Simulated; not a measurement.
**Al_Mg (0) in a 90-atom cell of MgAl2C2 (P-3m1)**

Wanted: the geometry of Al_Mg at charge 0 in MgAl2C2 (P-3m1), and the states that it brings. We take a cell of 90 host atoms with 1 Mg taken out and 1 Al put in.

Main program and level: unnamed code; plane-wave PAW DFT, r2SCAN; relaxation and single points of a defect supercell.

## (1) Starting point

The cell holds 90 atoms: 17 Mg, 37 Al and 36 C. Cell: a = 10.118 Å, b = 10.118 Å, c = 11.569 Å, α = 90.0°, β = 90.0°, γ = 120.0°. It derives from MgAl2C2 (space group P-3m1). Nearest the centre at fractional (0.667, 0.667, 0.500): Al86 at 0.00 Å, C79 at 2.50 Å, C55 at 2.50 Å, C45 at 2.50 Å, C49 at 2.50 Å, C85 at 2.50 Å, C89 at 2.50 Å, Al73 at 2.81 Å.

Coordinates:

```xyz
90
Lattice="10.1182 0.0000 0.0000 -5.0591 8.7626 0.0000 0.0000 0.0000 11.5686" Properties=species:S:1:pos:R:3 pbc="T T T"
Mg    0.0000    0.0000    0.0000
Al    1.6864    0.9736    2.0278
Al    0.0000    1.9472    3.7566
C     0.0000    1.9472    1.5638
C     1.6864    0.9736    4.2205
Mg    0.0000    0.0000    5.7843
Al    1.6864    0.9736    7.8121
Al    0.0000    1.9472    9.5409
C     0.0000    1.9472    7.3482
C     1.6864    0.9736   10.0048
Mg   -1.6864    2.9209    0.0000
Al    0.0000    3.8945    2.0278
Al   -1.6864    4.8681    3.7566
C    -1.6864    4.8681    1.5638
C     0.0000    3.8945    4.2205
Mg   -1.6864    2.9209    5.7843
Al    0.0000    3.8945    7.8121
Al   -1.6864    4.8681    9.5409
C    -1.6864    4.8681    7.3482
C     0.0000    3.8945   10.0048
Mg   -3.3727    5.8417    0.0000
Al   -1.6864    6.8154    2.0278
Al   -3.3727    7.7890    3.7566
C    -3.3727    7.7890    1.5638
C    -1.6864    6.8154    4.2205
Mg   -3.3727    5.8417    5.7843
Al   -1.6864    6.8154    7.8121
Al   -3.3727    7.7890    9.5409
C    -3.3727    7.7890    7.3482
C    -1.6864    6.8154   10.0048
Mg    3.3727    0.0000    0.0000
Al    5.0591    0.9736    2.0278
Al    3.3727    1.9472    3.7566
C     3.3727    1.9472    1.5638
C     5.0591    0.9736    4.2205
Mg    3.3727    0.0000    5.7843
Al    5.0591    0.9736    7.8121
Al    3.3727    1.9472    9.5409
C     3.3727    1.9472    7.3482
C     5.0591    0.9736   10.0048
Mg    1.6864    2.9209    0.0000
Al    3.3727    3.8945    2.0278
Al    1.6864    4.8681    3.7566
C     1.6864    4.8681    1.5638
C     3.3727    3.8945    4.2205
Mg    1.6864    2.9209    5.7843
Al    3.3727    3.8945    7.8121
Al    1.6864    4.8681    9.5409
C     1.6864    4.8681    7.3482
C     3.3727    3.8945   10.0048
Mg    0.0000    5.8417    0.0000
Al    1.6864    6.8154    2.0278
Al    0.0000    7.7890    3.7566
C     0.0000    7.7890    1.5638
C     1.6864    6.8154    4.2205
Mg    0.0000    5.8417    5.7843
Al    1.6864    6.8154    7.8121
Al    0.0000    7.7890    9.5409
C     0.0000    7.7890    7.3482
C     1.6864    6.8154   10.0048
Mg    6.7455    0.0000    0.0000
Al    8.4318    0.9736    2.0278
Al    6.7455    1.9472    3.7566
C     6.7455    1.9472    1.5638
C     8.4318    0.9736    4.2205
Mg    6.7455    0.0000    5.7843
Al    8.4318    0.9736    7.8121
Al    6.7455    1.9472    9.5409
C     6.7455    1.9472    7.3482
C     8.4318    0.9736   10.0048
Mg    5.0591    2.9209    0.0000
Al    6.7455    3.8945    2.0278
Al    5.0591    4.8681    3.7566
C     5.0591    4.8681    1.5638
C     6.7455    3.8945    4.2205
Mg    5.0591    2.9209    5.7843
Al    6.7455    3.8945    7.8121
Al    5.0591    4.8681    9.5409
C     5.0591    4.8681    7.3482
C     6.7455    3.8945   10.0048
Mg    3.3727    5.8417    0.0000
Al    5.0591    6.8154    2.0278
Al    3.3727    7.7890    3.7566
C     3.3727    7.7890    1.5638
C     5.0591    6.8154    4.2205
Al    3.3727    5.8417    5.7843
Al    5.0591    6.8154    7.8121
Al    3.3727    7.7890    9.5409
C     3.3727    7.7890    7.3482
C     5.0591    6.8154   10.0048
```

Screening for the image-charge correction: ε∞ = (7.68, 7.68, 8.94), ε0 = (16.33, 16.33, 31.71), computed on the host (DFPT, PBEsol).

The cell's shortest repeat is 10.1 Å.

Spin is on, and the cell's moment is fixed at 1 μB.

## (2) Relaxation, r2SCAN

Each atom starts 0.08 Å or so off its site in a random direction: a symmetric start keeps its symmetry, and would miss off-centre moves and Jahn–Teller distortions. Forces are taken at one point at (¼, ¼, ¼). The electron count is odd, so at least one spin is unpaired; this run locks the moment at 1 μB.

q0_M1.relax/input.yaml

```yaml
crystal:
  lattice:
    - [3.37272626, 0.0, 0.0]
    - [-1.68636313, 2.92086662, 0.0]
    - [0.0, 0.0, 5.78431583]
  atoms:
    - { symbol: Mg, position: [0.0, 0.0, 0.0] }
    - { symbol: Al, position: [0.66666667, 0.33333333, 0.35056139] }
    - { symbol: Al, position: [0.33333333, 0.66666667, 0.64943861] }
    - { symbol: C, position: [0.33333333, 0.66666667, 0.27036] }
    - { symbol: C, position: [0.66666667, 0.33333333, 0.72964] }
  supercell: [3, 3, 2]
  defects: [{ substitution: { at: 85, symbol: Al } }]
basis:
  ecutwfc: 500
  xc_grid: 2
hamiltonian:
  xc: r2scan
kpoints:
  mp_grid: { grid: [1, 1, 1], shift: [0.25, 0.25, 0.25] }
magnetization:
  spin_polarized: true
  initial_magnetization: 1
  spin_locking: { lock_magnetization: hard }
scf:
  occupations: { method: fixed }
  max_iter: 100
output:
  forces: true
  charged_corrections:
    epsilon: [7.68, 7.68, 8.94]
    static_epsilon: [16.33, 16.33, 31.71]
relax:
  f_tol: 0.02
  max_steps: 80
  random_displacement: { amplitude: 0.08, seed: 1962 }
checkpoint:
  write: "../q0_M1.relax.run"
  compress: false
  write_wavefunctions: true
  write_every: 100000
```

On the command line:

```
> dft run input.yaml --threads 4 --pin off --max-ram 6594MiB --backend cpu --events-out ev --progress --plain --runs-dir out
```

Numbers of over 12 decimals in the logs are rounded to 6 here.

Output:

```text
[... repeated set-up lines and file paths are left out, and long positions are rounded to six places ...]
Warning: This run holds its total moment fixed (magnetization.spin_locking.lock_magnetization: hard) and mixes its density by anderson or broyden (scf.mixing.algorithm, typed or taken by auto). [...]
Engine: dft, aarch64-unknown-linux-gnu
Pseudopotentials: kind: paw
Pseudopotential: Mg, paw, valence charge 10, recommended cutoff 500 eV (meta_gga), Mg.paw
Pseudopotential: Al, paw, valence charge 3, recommended cutoff 500 eV (meta_gga), Al.paw
Pseudopotential: C, paw, valence charge 4, recommended cutoff 500 eV (meta_gga), C.paw
Functional definition: r2SCAN
  parameter k0 = 0.174
  parameter k1 = 0.065
  parameter a1 = 4.9479
  exchange = r2scan_x(k0 = k0, k1 = k1, a1 = a1)
  correlation = r2scan_c
Crystal: 90 atoms, lattice volume = 1025.693 Å³
Basis set: ecut = 500 eV, 25975 PW (Γ), exchange–correlation on 150×150×180 points (8 copies of the dense FFT grid, shifted against one another)
Bands: 303, of which v1, the nominal top of the filled ones, is band 213 counted from 1 (212 counted from 0)
Symmetry: 1 space group operations
k-points: 1
Non-local potential: Mg, projectors of the file, l = 0: 3, l = 1: 2, l = 2: 1
Non-local potential: Al, projectors of the file, l = 0: 2, l = 1: 2, l = 2: 1
Non-local potential: C, projectors of the file, l = 0: 2, l = 1: 2, l = 2: 1
PAW form: soft (Blöchl's): semilocal exchange-correlation on the pseudo side does not see the compensation charge
PAW frozen core: Mg, regenerated for the run's functional (the file was generated under x = pbe(κ = 0.804, μ = 0.219515), c = pbe(β = 0.066725))
PAW frozen core: Al, regenerated for the run's functional (the file was generated under x = pbe(κ = 0.804, μ = 0.219515), c = pbe(β = 0.066725))
PAW frozen core: C, regenerated for the run's functional (the file was generated under x = pbe(κ = 0.804, μ = 0.219515), c = pbe(β = 0.066725))
PAW one-centre angular grid: Mg, 302 points (default); XC on 224 Gauss nodes
PAW one-centre angular grid: Al, 302 points (default); XC on 160 Gauss nodes
PAW one-centre angular grid: C, 302 points (default); XC on 239 of its mesh's 2573 points in the sphere
Initial density: superposition of atomic densities (chi_scale 0.1, normalization cell, long waves kept (reshape's long-wave potential 0.33 eV rms))
Starting moments: Σ|m| = 1 μB on 90 of 90 sites
Initial wavefunctions: pseudopotential atomic-orbital guess
Functional: x = r2scan, c = r2scan; τ floored in thin density (d = 2e-4 eV/Å³)
SCF iter   1: F=—  HF=-61847.729487 eV  |F-HF|=—  |Δ(HF+E_count)|=         —  Δρ=5.07e-2 (↑4.98e-2 ↓5.07e-2)  dr2=1.54e2  dr2_τ=3.73e0  dr2_m=6.96e-3  M=1.000 μB ∫|m|=1.001 μB  β_m=1.20  ethr=3.10e-3  ⟨swp⟩=4.0  Hψ=1818  notcnv=0  defer=170
preconditioner: auto → Resta (q_TF=auto, 2.356 Å⁻¹)  ε∞=3.8  [insulator: Δε(μ)=0.093 eV  Ē_g=11.819 eV  n_scr=224 (ndim 8)  ℏωp=19.7 eV  f_vac=0.000  ε∞_Penn≈3.8]
spin=Collinear: Resta preconditioning applied to the charge; magnetization (m = ρ↑ − ρ↓) channel mixes plain (no charge-response kernel on spin).
SCF iter   2: F=—  HF=-61823.017798 eV  |F-HF|=—  |Δ(HF+E_count)|=    2.47e1  Δρ=2.91e-2 (↑2.90e-2 ↓2.91e-2)  dr2=4.99e1  dr2_τ=3.45e-1  dr2_m=5.17e-4  M=1.000 μB ∫|m|=1.120 μB  β_m=1.20  ethr=3.10e-3  ⟨swp⟩=2.0  Hψ=922  notcnv=0  defer=172  κ⁻¹=1.0e0(r=1)
SCF iter   3: F=—  HF=-61815.089355 eV  |F-HF|=—  |Δ(HF+E_count)|=    7.93e0  Δρ=1.23e-2 (↑1.22e-2 ↓1.23e-2)  dr2=4.82e0  dr2_τ=2.90e-2  dr2_m=8.70e-4  M=1.000 μB ∫|m|=1.270 μB  β_m=1.20  ethr=3.10e-3  ⟨swp⟩=3.0  Hψ=831  notcnv=0  defer=175  κ⁻¹=7.0e-2(r=2)
SCF iter   4: F=—  HF=-61815.774838 eV  |F-HF|=—  |Δ(HF+E_count)|=   6.85e-1  Δρ=8.28e-3 (↑8.28e-3 ↓8.22e-3)  dr2=1.81e0  dr2_τ=1.37e-2  dr2_m=6.22e-4  M=1.000 μB ∫|m|=1.271 μB  β_m=1.20  ethr=1.13e-3  ⟨swp⟩=2.5  Hψ=678  notcnv=0  defer=177  κ⁻¹=4.5e-3(r=3)
SCF iter   5: F=—  HF=-61816.346217 eV  |F-HF|=—  |Δ(HF+E_count)|=   5.71e-1  Δρ=1.64e-3 (↑1.64e-3 ↓1.50e-3)  dr2=1.21e-1  dr2_τ=5.64e-4  dr2_m=7.94e-4  M=1.000 μB ∫|m|=1.270 μB  β_m=1.20  ethr=4.25e-4  ⟨swp⟩=3.0  Hψ=660  notcnv=0  defer=177  κ⁻¹=1.8e-4(r=4)
SCF iter   6: F=—  HF=-61816.364475 eV  |F-HF|=—  |Δ(HF+E_count)|=   1.83e-2  Δρ=8.78e-4 (↑7.54e-4 ↓8.78e-4)  dr2=3.50e-2  dr2_τ=1.84e-4  dr2_m=7.24e-4  M=1.000 μB ∫|m|=1.206 μB  β_m=1.20  ethr=2.84e-5  ⟨swp⟩=3.0  Hψ=733  notcnv=0  defer=177  κ⁻¹=1.0e-4(r=5)
SCF iter   7: F=—  HF=-61816.368395 eV  |F-HF|=—  |Δ(HF+E_count)|=   3.92e-3  Δρ=4.40e-4 (↑3.69e-4 ↓4.40e-4)  dr2=8.16e-3  dr2_τ=3.48e-5  dr2_m=1.15e-4  M=1.000 μB ∫|m|=1.197 μB  β_m=1.20  ethr=8.24e-6  ⟨swp⟩=3.0  Hψ=662  notcnv=0  defer=177  κ⁻¹=3.3e-5(r=6)
SCF iter   8: F=—  HF=-61816.371782 eV  |F-HF|=—  |Δ(HF+E_count)|=   3.39e-3  Δρ=1.98e-4 (↑1.98e-4 ↓1.87e-4)  dr2=3.15e-3  dr2_τ=1.52e-5  dr2_m=4.40e-5  M=1.000 μB ∫|m|=1.210 μB  β_m=1.20  ethr=1.92e-6  ⟨swp⟩=2.5  Hψ=900  notcnv=0  defer=177  κ⁻¹=9.8e-6(r=7)
SCF iter   9: F=—  HF=-61816.371778 eV  |F-HF|=—  |Δ(HF+E_count)|=   4.54e-6  Δρ=1.51e-4 (↑1.51e-4 ↓1.45e-4)  dr2=1.44e-3  dr2_τ=3.47e-6  dr2_m=8.90e-6  M=1.000 μB ∫|m|=1.212 μB  β_m=1.20  ethr=7.42e-7  ⟨swp⟩=2.0  Hψ=655  notcnv=0  defer=177  κ⁻¹=4.6e-6(r=8)
SCF iter  10: F=—  HF=-61816.372055 eV  |F-HF|=—  |Δ(HF+E_count)|=   2.77e-4  Δρ=8.16e-5 (↑8.16e-5 ↓6.36e-5)  dr2=3.05e-4  dr2_τ=1.45e-6  dr2_m=1.02e-5  M=1.000 μB ∫|m|=1.214 μB  β_m=1.20  ethr=3.38e-7  ⟨swp⟩=2.5  Hψ=730  notcnv=0  defer=177  κ⁻¹=8.4e-7(r=8)
SCF iter  11: F=—  HF=-61816.372159 eV  |F-HF|=—  |Δ(HF+E_count)|=   1.04e-4  Δρ=4.41e-5 (↑4.41e-5 ↓3.29e-5)  dr2=9.26e-5  dr2_τ=3.83e-7  dr2_m=1.82e-6  M=1.000 μB ∫|m|=1.212 μB  β_m=1.20  ethr=7.17e-8  ⟨swp⟩=2.0  Hψ=725  notcnv=0  defer=177  κ⁻¹=7.2e-6(r=8)
SCF iter  12: F=—  HF=-61816.372191 eV  |F-HF|=—  |Δ(HF+E_count)|=   3.19e-5  Δρ=1.81e-5 (↑1.81e-5 ↓1.77e-5)  dr2=1.14e-5  dr2_τ=6.66e-8  dr2_m=8.42e-8  M=1.000 μB ∫|m|=1.211 μB  β_m=1.20  ethr=2.18e-8  ⟨swp⟩=2.5  Hψ=726  notcnv=0  defer=177  κ⁻¹=2.5e-6(r=8)
SCF iter  13: F=-61816.372190 eV  HF=-61816.372190 eV  |F-HF|=2.67e-7  |Δ(HF+E_count)|=   7.89e-7  Δρ=7.40e-6 (↑6.91e-6 ↓7.40e-6)  dr2=1.84e-6  dr2_τ=1.04e-8  dr2_m=2.84e-8  M=1.000 μB ∫|m|=1.211 μB  ethr=2.35e-9  ⟨swp⟩=3.5  Hψ=1257  notcnv=0
SCF 1 converged in 13 iterations: F = -61816.372190 eV  dr2 = 1.84e-6
  greatest PAW one-centre occupation: 1.000 electrons in one spin orbital (limit 2), on the Mg atom at site 5 (counted from 0), in its partial waves of l = 0
relax step   1: F+E_penalty+E_count = -61816.37219042 eV  Δ(F+E_penalty+E_count) = +0.000e0 eV  max|allowed force component| = 2.881e0 eV/Å  Δτ_max = 0.0000 Å  (13 SCF iters, dr2 threshold 1.00e-5 eV, accepted)
[... the SCF cycles and remarks between the steps are left out from here to the last step ...]
relax step   2: F+E_penalty+E_count = -61819.63651879 eV  Δ(F+E_penalty+E_count) = -3.264e0 eV  max|allowed force component| = 1.568e0 eV/Å  Δτ_max = 0.1093 Å  (8 SCF iters, dr2 threshold 1.00e-4 eV, accepted)
relax step   3: F+E_penalty+E_count = -61820.70322344 eV  Δ(F+E_penalty+E_count) = -1.067e0 eV  max|allowed force component| = 1.306e-1 eV/Å  Δτ_max = 0.1103 Å  (8 SCF iters, dr2 threshold 1.00e-4 eV, accepted)
relax step   4: F+E_penalty+E_count = -61820.71984905 eV  Δ(F+E_penalty+E_count) = -1.663e-2 eV  max|allowed force component| = 8.149e-2 eV/Å  Δτ_max = 0.0339 Å  (9 SCF iters, dr2 threshold 1.07e-6 eV, accepted)
relax step   5: F+E_penalty+E_count = -61820.72458275 eV  Δ(F+E_penalty+E_count) = -4.734e-3 eV  max|allowed force component| = 4.855e-2 eV/Å  Δτ_max = 0.0475 Å  (9 SCF iters, dr2 threshold 4.15e-7 eV, accepted)
relax step   6: F+E_penalty+E_count = -61820.67613215 eV  Δ(F+E_penalty+E_count) = +4.845e-2 eV  max|allowed force component| = 3.763e-1 eV/Å  Δτ_max = 0.0710 Å  (9 SCF iters, dr2 threshold 8.37e-7 eV, rejected (line search))
relax step   7: F+E_penalty+E_count = -61820.72460078 eV  Δ(F+E_penalty+E_count) = -1.803e-5 eV  max|allowed force component| = 1.222e-1 eV/Å  Δτ_max = 0.0355 Å  (10 SCF iters, accepted)
relax step   8: F+E_penalty+E_count = -61820.72639395 eV  Δ(F+E_penalty+E_count) = -1.793e-3 eV  max|allowed force component| = 1.774e-2 eV/Å  Δτ_max = 0.0266 Å  (7 SCF iters, dr2 threshold 5.30e-6 eV, accepted)
iter 1 solved again at ethr=3.89e-11 eV; its pass at ethr=3.10e-3 eV (dr2=1.65e-7 eV) is discarded
SCF iter   1: F=—  HF=-61820.726394 eV  |F-HF|=—  |Δ(HF+E_count)|=         —  Δρ=2.29e-6 (↑2.29e-6 ↓2.20e-6)  dr2=1.66e-7  dr2_τ=1.02e-9  dr2_m=7.32e-9  M=1.000 μB ∫|m|=1.188 μB  β_m=1.20  ethr=3.89e-11  ⟨swp⟩=1.0  Hψ=1370  notcnv=0  defer=170
SCF iter   2: F=—  HF=-61820.726394 eV  |F-HF|=—  |Δ(HF+E_count)|=   7.57e-8  Δρ=1.59e-6 (↑1.52e-6 ↓1.59e-6)  dr2=9.37e-8  dr2_τ=4.53e-10  dr2_m=7.14e-10  M=1.000 μB ∫|m|=1.188 μB  β_m=1.20  ethr=2.35e-11  ⟨swp⟩=1.5  Hψ=1356  notcnv=0  κ⁻¹=1.0e0(r=1)
SCF iter   3: F=—  HF=-61820.726394 eV  |F-HF|=—  |Δ(HF+E_count)|=   5.07e-8  Δρ=7.68e-7 (↑7.55e-7 ↓7.68e-7)  dr2=2.03e-8  dr2_τ=9.25e-11  dr2_m=7.44e-10  M=1.000 μB ∫|m|=1.188 μB  β_m=1.20  ethr=2.20e-11  ⟨swp⟩=3.0  Hψ=1292  notcnv=0  κ⁻¹=1.3e-1(r=2)
SCF iter   4: F=-61820.726394 eV  HF=-61820.726394 eV  |F-HF|=4.47e-9  |Δ(HF+E_count)|=   1.62e-8  Δρ=4.57e-7 (↑3.93e-7 ↓4.57e-7)  dr2=8.10e-9  dr2_τ=2.56e-11  dr2_m=1.54e-10  M=1.000 μB ∫|m|=1.188 μB  ethr=4.77e-12  ⟨swp⟩=2.0  Hψ=1039  notcnv=0
SCF 9 converged in 4 iterations: F = -61820.726394 eV  dr2 = 8.10e-9
relax step   9: F+E_penalty+E_count = -61820.72639401 eV  Δ(F+E_penalty+E_count) = -6.665e-8 eV  max|allowed force component| = 1.770e-2 eV/Å  Δτ_max = 0.0000 Å  (4 SCF iters, accepted)
NSCF: frozen V_eff on 1 k-points
the band table was solved once a step of the walk had ended and its energy, with any forces and stress, was formed, with the checks that follow a solve (2904 applications of the Hamiltonian). They found nothing against the state; [...]
iter 1 solved again at ethr=1.90e-12 eV; its pass at ethr=3.10e-3 eV (dr2=8.09e-9 eV) is discarded
SCF iter   1: F=—  HF=-61820.726394 eV  |F-HF|=—  |Δ(HF+E_count)|=         —  Δρ=4.57e-7 (↑3.93e-7 ↓4.57e-7)  dr2=8.06e-9  dr2_τ=2.56e-11  dr2_m=1.54e-10  M=1.000 μB ∫|m|=1.188 μB  β_m=1.20  ethr=1.90e-12  ⟨swp⟩=2.0  Hψ=1766  notcnv=0
SCF iter   2: F=-61820.726394 eV  HF=-61820.726394 eV  |F-HF|=3.00e-9  |Δ(HF+E_count)|=   2.75e-9  Δρ=3.24e-7 (↑3.06e-7 ↓3.24e-7)  dr2=4.61e-9  dr2_τ=1.16e-11  dr2_m=1.48e-11  M=1.000 μB ∫|m|=1.188 μB  ethr=1.90e-12  ⟨swp⟩=2.0  Hψ=1037  notcnv=0
SCF 10 converged in 2 iterations: F = -61820.726394 eV  dr2 = 4.61e-9
NSCF: frozen V_eff on 1 k-points
the band table was solved once a step of the walk had ended and its energy, with any forces and stress, was formed, with the checks that follow a solve (1844 applications of the Hamiltonian). They found nothing against the state; [...]
SCF converged after 2 iterations
Stability not checked: this state was not tested for a lower state beside it, because the mixer in use, unlike msr1, does not test its closes by its own steps (another_mixer; see scf.mixing.algorithm and scf.lower_state_search)
Magnetization: 1.0000 μB (213.0000 up, 212.0000 down)
Absolute magnetization: 1.1928 μB (∫|ρ↑−ρ↓|, with the PAW one-centre terms)
Spin contamination: 0.0014 ħ² per cell (⟨S²⟩ above its minimum at these occupations)
Per-site moments (μB) at R_I (Å): [(0.00289044, 1.021961), (0.00218271, 0.825829), (0.00208999, 0.825920), [... 87 left out ...]
Free energy (F): -61820.726394 eV
Harris-Foulkes:  -61820.726394 eV  (|F-HF|=3.00e-9)
Internal energy: -61820.726394 eV  (E = F + TS)
E sigma→0 (E₀):  -61820.726394 eV
Fermi energy:    10.899124 (↑ 10.899124, ↓ 8.324650) eV
--- Per-component energies (eV) ---
  E_band       = -4941.090004
  E_kinetic    = 5463.533664
  E_local      = -31603.509618  (includes V_loc(G=0)·N_el)
  E_nonlocal   = 2914.390008
  E_hartree    = 11715.485093
  E_xc         = -3599.881998
  E_vxc        = -4269.779337  (∫ρ·V_xc dr)
  E_paw        = -26167.021387  (= ΣΔE_a)
  E_vpaw       = -1092.887879  (= ΣTr[D̂ρ^β])
  E_aug_tail   = 0.000079  (compensation charges beyond the density's cutoff)
  E_vtau       = 216.192870  (kinetic-family band-sum trace: ∫τ·v_τ [+ j·A + Jᵃ·Aᵃ] dr)
  E_ewald      = -20540.160844
  E_core_change = -3.561391  (= ΣΔE_core)
  E_smearing   = -0.000000  (= −TS)
  E_closure    = 0.000000  (closes the sum)
  Σ components = -61820.726394   (vs F -61820.726394, Δ=0.00e0)
--- Forces (eV/Å), atoms counted from 1 ---
  atom   1  Mg     0.00060717     0.00336331    -0.00402080
  atom   2  Al    -0.00690724     0.00667160     0.00355375
  [... 42 atoms left out ...]
  atom  45  C     -0.00552089     0.01292415    -0.00333971
  [... 3 atoms left out ...]
  atom  49  C      0.00577305    -0.00629733     0.00002980
  [... 5 atoms left out ...]
  atom  55  C     -0.00847692     0.01041588    -0.00822045
  [... 17 atoms left out ...]
  atom  73  Al     0.00622689    -0.01197230     0.00258166
  [... 5 atoms left out ...]
  atom  79  C     -0.00270876    -0.00538411    -0.00290497
  [... 3 atoms left out ...]
  atom  83  Al     0.00249111    -0.00361601     0.00025332
  [... 1 atom left out ...]
  atom  85  C     -0.00839427     0.00905372    -0.00269485
  atom  86  Al     0.00223974    -0.00431858     0.00077568
  atom  87  Al    -0.00081485     0.00500677    -0.00732651
  [... 1 atom left out ...]
  atom  89  C      0.00443930    -0.00015288     0.00193433
  [... 1 atom left out ...]
  max |Σ_I F_I| component: 2.18e-2 eV/Å
--- Band table (eV) ---
  k-point 0 ↑: bands = ["-69.5986", "-69.5967", "-69.5582", "-69.5425", [... 295 left out ...] "16.5859", "16.6257", "16.6609", "16.6813"]
  k-point 0 ↓: bands = ["-69.5973", "-69.5954", "-69.5571", "-69.5414", [... 295 left out ...] "16.6038", "16.6485", "16.6776", "16.7024"]
--- Relaxed structure (9 steps of the walk, 8 accepted, 0 SCFs on fresh bases) ---
  F+E_penalty+E_count = -61820.72639401 eV   max|allowed force component| = 1.770e-2 eV/Å
  atoms:
    - { symbol: Mg, position: [0.001311, 0.002257, -5.073361646748758e-5] }
    - { symbol: Al, position: [0.221723, 0.111743, 0.176513] }
    [... 42 atoms left out ...]
    - { symbol: C, position: [0.557069, 0.449630, 0.370686] }
    [... 3 atoms left out ...]
    - { symbol: C, position: [0.449264, 0.558286, 0.628384] }
    [... 5 atoms left out ...]
    - { symbol: C, position: [0.557597, 0.777102, 0.370582] }
    [... 17 atoms left out ...]
    - { symbol: Al, position: [0.777673, 0.556243, 0.325454] }
    [... 5 atoms left out ...]
    - { symbol: C, position: [0.775788, 0.557606, 0.629657] }
    [... 3 atoms left out ...]
    - { symbol: Al, position: [0.778303, 0.891033, 0.325003] }
    [... 1 atom left out ...]
    - { symbol: C, position: [0.883719, 0.776708, 0.371365] }
    - { symbol: Al, position: [0.666767, 0.668959, 0.500136] }
    - { symbol: Al, position: [0.889427, 0.778557, 0.674859] }
    [... 1 atom left out ...]
    - { symbol: C, position: [0.775358, 0.884231, 0.628485] }
    [... 1 atom left out ...]
```

Elapsed: 8.9 min, on 4 threads of Arm Neoverse V2, shared host; peak memory 4.5 GiB; 35 min of CPU time.

The steps of the relaxation:

| step | energy less that of the first step (eV) | largest force component (eV/Å) |
| --- | --- | --- |
| 1 | 0.0000 | 2.8810 |
| 2 | -3.2643 | 1.5684 |
| 3 | -4.3310 | 0.1306 |
| 4 | -4.3477 | 0.0815 |
| 5 | -4.3524 | 0.0486 |
| 6 | -4.3039 | 0.3763 |
| 7 | -4.3524 | 0.1222 |
| 8 | -4.3542 | 0.0177 |
| 9 | -4.3542 | 0.0177 |

Relaxation step 6 was tried and not accepted.

The atoms that moved most (Å, from the sites as typed, ahead of the random displacement, the mean shift of all atoms taken out):

| atom | dx | dy | dz | length |
| --- | --- | --- | --- | --- |
| C89 | 0.005 | -0.047 | -0.076 | 0.089 |
| C85 | -0.041 | -0.016 | 0.077 | 0.089 |
| C49 | 0.040 | 0.018 | -0.077 | 0.089 |
| C45 | -0.005 | 0.039 | 0.069 | 0.080 |
| C55 | 0.030 | -0.012 | 0.068 | 0.075 |
| C79 | -0.025 | 0.012 | -0.062 | 0.068 |
| C54 | 0.010 | -0.008 | 0.022 | 0.026 |
| C80 | -0.009 | 0.007 | -0.023 | 0.025 |

The largest force component ends at 0.0177 eV/Å, within the tolerance of 0.02 eV/Å. The energy fell by 4.35 eV, counted from the randomly displaced start.

Neighbours of Al86 at the end:

| atom | distance (Å) |
| --- | --- |
| C89 | 2.401 |
| C85 | 2.415 |
| C49 | 2.415 |
| C55 | 2.423 |
| C45 | 2.436 |
| C79 | 2.444 |
| Al57 | 2.801 |
| Al83 | 2.809 |
| Al87 | 2.809 |
| Al43 | 2.814 |
| Al73 | 2.815 |
| Al47 | 2.820 |

[end of part 1 of 2]

[Logs are printed without paths, hosts, clocks, repeated set-up lines and the standing remarks that a program may print on its own settings, such as how far it seeks lower states.]

[Hosts, paths, dates, database ids (printed as entryN), source tags and the programs' standing remarks are cut or masked in the printed files.]

[A defect's name tells the site on which it was built; relaxed atoms can leave that site.]

[For some hosts the program warned that the k-mesh of the response run may be too coarse for force constants and the static dielectric constant; such warnings are not shown here.]
